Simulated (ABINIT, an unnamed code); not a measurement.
## How the form of the self-energy moves the gap of GeS (Pnma)

Aim: compare treatments of exchange, screening and correlation for the gap of GeS (Pnma).

Method: PBE and many-body steps on it, plane waves, in ABINIT 10.8.3.

**What was measured.**

- Gap 1.78 eV: optical gap: neutral exciton X, direct transition at Gamma, polarized along armchair; exciton binding not added; photoluminescence and reflectance contrast; 5 K; bulk crystal (“Anisotropic Optical and Vibrational Properties of GeS”, 2021, pmc:8624986).

- Gap 1.778 eV: optical gap: free neutral exciton (X) energy extrapolated to 0 K, armchair polarized, from PL; temperature-dependent photoluminescence, O'Donnell fit; 0 K; bulk crystal (about 50 nm thick flake encapsulated in h-BN) (“Optical properties of orthorhombic germanium sulfide: Unveiling the Anisotropic Nature of Wannier Exciton”, 2023, arxiv:2305.00174).

Most raw output is cut from this account.

## Step 1: Set-up

The structure is orthorhombic, space group Pnma (No. 62). Conventional cell: a = 10.481 Å, b = 3.646 Å, c = 4.299 Å, α = 90.00°, β = 90.00°, γ = 90.00°. Nearest to Ge lie 3 S at 2.44 to 2.45 Å. Nearest to S lie 3 Ge at 2.44 to 2.45 Å. Farther neighbours and most contacts between anions are not listed.

The cell and positions come from the Crystallography Open Database and are kept as given unless a step says otherwise.

## Step 2: Empty states on the mesh, 1×4×4 mesh, 211 bands

This step: ABINIT 10.8.3; DFT, PBE, plane waves, norm-conserving pseudopotentials.

The sums over transitions need many empty states on a uniform mesh; this step solves for them.

run.abi

```
acell 3*1.0 Angstrom
rprim 
  10.481000000000 0.000000000000 0.000000000000
  0.000000000000 3.646000000000 0.000000000000
  0.000000000000 0.000000000000 4.299000000000
ntypat 2
znucl 32 16
natom 8
typat 1 1 1 1 2 2 2 2
xred 
  0.122100000000 0.250000000000 0.127700000000
  0.377900000000 0.750000000000 0.627700000000
  0.622100000000 0.250000000000 0.372300000000
  0.877900000000 0.750000000000 0.872300000000
  0.849500000000 0.250000000000 0.502300000000
  0.650500000000 0.750000000000 0.002300000000
  0.349500000000 0.250000000000 0.997700000000
  0.150500000000 0.750000000000 0.497700000000
pp_dirpath "pseudos"
pseudos "Ge.upf, S.upf"
ecut 56
ngkpt 1 4 4
nshiftk 1
shiftk 0 0 0
kptopt 1
chksymbreak 0
iscf -2
irdden 1
istwfk *1
nband 211
nbdbuf 18
tolwfr 1e-09
nstep 60
prtvol 0
indata_prefix "in"
outdata_prefix "out"
tmpdata_prefix "tmp"
```

The run is started by

```sh
OMP_NUM_THREADS=1 mpirun -n 8 abinit run.abi > log
```

The job ended after 5 min (8 MPI ranks of AMD EPYC 9R45, shared host; peak memory 1.6 GiB; 40 min of CPU time).

Numbers from this step:

| Quantity | Value |
| --- | --- |
| gap | 1.130 eV |
| k of the valence top | 0, 0, 0 |
| k of the conduction bottom | 0, 0, 0 |
| least direct gap | 1.130 eV |
| k points computed | 9 |
| lowest point of the top converged band, above the valence top | 42.83 eV |

On this mesh the gap is 1.130 eV.

The density comes from a self-consistent run that is not shown.

## Step 3: Screening, 1×4×4 mesh, 111 bands, screening to 114.3 eV

The RPA dielectric matrix is built and inverted for each q.

This step: RPA screening on PBE, plane waves, norm-conserving pseudopotentials.

Edit run.abi of step 2 so:

```diff
@@ -26,10 +26,11 @@
 chksymbreak 0
-iscf -2
-irdden 1
 istwfk *1
-nband 211
-nbdbuf 18
-tolwfr 1e-09
-nstep 60
-prtvol 0
+occopt 1
+irdwfk 1
+optdriver 3
+nband 111
+ecuteps 4.2
+inclvkb 2
+awtr 1
+symchi 1
 indata_prefix "in"
```

Run time: 69 s. Hardware: 8 MPI ranks; peak memory 10 GiB.

This step gave:

```yaml
eps_infinity_with_local_fields_on_this_mesh_along_the_program_s_q_direction: 11.76
the_same_without_local_fields: 13.66
plasma_frequency: 30.66 eV
plane_waves_in_the_screening_matrix: 455
```

Local fields lower ε∞ by 14 %. On a Γ-centred mesh this coarse the value itself is usually too large, while a short band sum pulls it down.

## Step 4: G0W0, Godby-Needs plasmon pole

The self-energy is evaluated for the states that the input lists, and the levels follow from it, in one-shot runs by the linearised quasiparticle equation.

This step: G0W0 on PBE, plane waves, norm-conserving pseudopotentials.

Edit run.abi of step 3 so:

```diff
@@ -29,8 +29,15 @@
 irdwfk 1
-optdriver 3
+optdriver 4
 nband 111
+gwcalctyp 0
+ecutsigx 56
+symsigma 1
+nkptgw 1
+kptgw 
+  0.0000000000 0.0000000000 0.0000000000
+bdgw 
+  55 58
 ecuteps 4.2
-inclvkb 2
-awtr 1
-symchi 1
+irdscr 1
+ppmodel 1
 indata_prefix "in"
```

Run time: 8.2 s. Hardware: 8 MPI ranks; peak memory 4 GiB.

Numbers from this step:

```
G0W0 gap on the points computed              : 1.708 eV
starting gap on the mesh                     : 1.130 eV
k of the valence top                         : 0, 0, 0
k of the conduction bottom                   : 0, 0, 0
Z at the valence top                         : 0.778
Z at the conduction bottom                   : 0.798
least direct G0W0 gap on the computed points : 1.708 eV
```

The gap on the mesh goes from 1.13 eV to 1.71 eV, a correction of +0.58 eV.

## Step 5: G0W0, Engel-Farid plasmon pole

Edit run.abi of step 4 so:

```diff
@@ -41,3 +41,3 @@
 irdscr 1
-ppmodel 1
+ppmodel 4
 indata_prefix "in"
```

It took 8.3 s on 8 MPI ranks; peak memory 4.9 GiB.

Numbers from this step:

* G0W0 gap on the points computed: 1.754 eV
* starting gap on the mesh: 1.130 eV
* k of the valence top: 0, 0, 0
* k of the conduction bottom: 0, 0, 0
* Z at the valence top: 0.799
* Z at the conduction bottom: 0.819
* least direct G0W0 gap on the computed points: 1.754 eV

Against G0W0 in ABINIT (1×4×4 mesh, 111 bands, screening to 114.3 eV, Godby-Needs plasmon pole), the gap moves by +0.046 eV.

## Step 6: G0W0, von der Linden-Horsch plasmon pole

Edit run.abi of step 5 so:

```diff
@@ -41,3 +41,3 @@
 irdscr 1
-ppmodel 4
+ppmodel 3
 indata_prefix "in"
```

Wall time 8.5 s (8 MPI ranks); peak memory 4.9 GiB.

This step gave:

```
G0W0 gap on the points computed              : 1.743 eV
starting gap on the mesh                     : 1.130 eV
k of the valence top                         : 0, 0, 0
k of the conduction bottom                   : 0, 0, 0
least direct G0W0 gap on the computed points : 1.743 eV
```

Against G0W0 in ABINIT (1×4×4 mesh, 111 bands, screening to 114.3 eV, Godby-Needs plasmon pole), the gap moves by +0.035 eV.

## Step 7: One-shot Hartree-Fock

This step: one-shot Hartree-Fock on PBE, plane waves, norm-conserving pseudopotentials.

Edit run.abi of step 6 so:

```diff
@@ -30,4 +30,4 @@
 optdriver 4
-nband 111
-gwcalctyp 0
+nband 60
+gwcalctyp 5
 ecutsigx 56
@@ -39,5 +39,4 @@
   55 58
-ecuteps 4.2
-irdscr 1
-ppmodel 3
+ixc_sigma 40
+fftgw 31
 indata_prefix "in"
```

The job ended after 4.8 s (8 MPI ranks; peak memory 1.1 GiB; 36 s of CPU time).

Numbers from this step:

| Property | Result |
| --- | --- |
| quasiparticle gap on the points computed | 7.022 eV |
| starting gap on the mesh | 1.130 eV |
| k of the valence top | 0, 0, 0 |
| k of the conduction bottom | 0, 0, 0 |
| least direct quasiparticle gap on the computed points | 7.022 eV |

Against G0W0 in ABINIT (1×4×4 mesh, 111 bands, screening to 114.3 eV, Godby-Needs plasmon pole), the gap moves by +5.314 eV.

## Step 8: Side by side

Times are wall times on 8 MPI ranks of AMD EPYC 9R45, shared host, good to a factor of about two. A run's time includes the screening step that it read.

```
                                     run   mesh  bands  screening cutoff (eV)  DFT gap (eV)  gap on the mesh (eV)  direct (eV)  ε∞ used   time
          G0W0, Godby-Needs plasmon pole  1×4×4    111                  114.3         1.130                 1.708        1.708    11.76   78 s
          G0W0, Engel-Farid plasmon pole  1×4×4    111                  114.3         1.130                 1.754        1.754    11.76   78 s
G0W0, von der Linden-Horsch plasmon pole  1×4×4    111                  114.3         1.130                 1.743        1.743    11.76   78 s
                   one-shot Hartree-Fock  1×4×4      -                      -         1.130                 7.022        7.022        -  4.8 s
```

## Step 9: Results

- G0W0, Godby-Needs plasmon pole: 1.708 eV
- G0W0, Engel-Farid plasmon pole: 1.754 eV
- G0W0, von der Linden-Horsch plasmon pole: 1.743 eV
- one-shot Hartree-Fock: 7.022 eV
- known limits: not at the basis limit; no spin-orbit coupling; coarse k mesh

**Reading.** G0W0, Engel-Farid plasmon pole: +0.046 eV against G0W0, Godby-Needs plasmon pole. G0W0, von der Linden-Horsch plasmon pole: +0.035 eV against G0W0, Godby-Needs plasmon pole. One-shot Hartree-Fock: +5.314 eV against G0W0, Godby-Needs plasmon pole. Bare exchange alone opens the gap to 7.02 eV; against G0W0, correlation takes back 5.31 eV. Against experiment, by G0W0, Godby-Needs plasmon pole: the direct gap of 1.71 eV lies −0.07 eV from the measured 1.78 eV (exciton, 5 K, 2021); the direct gap of 1.71 eV lies −0.07 eV from the measured 1.778 eV (exciton, 0 K, encapsulated, 2023). An exciton line or allowed optical edge lies below the quasiparticle gap by the binding energy; a forbidden edge can push the onset above it. These are gaps on the mesh, at modest bands and cutoff. The calculation has static nuclei and no excitons; a measured gap holds zero-point and thermal motion, which mostly lowers it. Bands and cutoff are finite, so the gap is not at the basis limit. The miss can reach some tenths of an eV and take either sign; the mesh is an error of its own. In the G0W0 runs levels were corrected at 1 k point alone, so a gap called «on the mesh» is the least over those, and an edge elsewhere would be missed. The 1×4×4 mesh is coarse for this cell, which bears on the long-range parts of exchange and screening. The many-body steps are scalar-relativistic: spin-orbit coupling is not in them.

[Paths, hosts, dates, memory and timing lines, banners, echoed tables and standing remarks are left out of the program output.]

[Logs are printed without paths, hosts, clocks, repeated set-up lines and the standing remarks that a program may print on its own settings, such as how far it seeks lower states.]

[Runs of the session that timed out or met a known fault of the program may be left out.]

[Hosts, paths, dates, database ids (printed as entryN), source tags and the programs' standing remarks are cut or masked in the printed files.]

[G0W0 gaps are taken among the corrected bands and points alone; a level outside them can change the order at an edge.]

[Where the unnamed code stands beside ABINIT at settings called matched, ABINIT's density can come from a denser mesh and the files from another edition; pairs whose starting gaps differed by over 0.03 eV were left out, so agreement reads better than it is.]
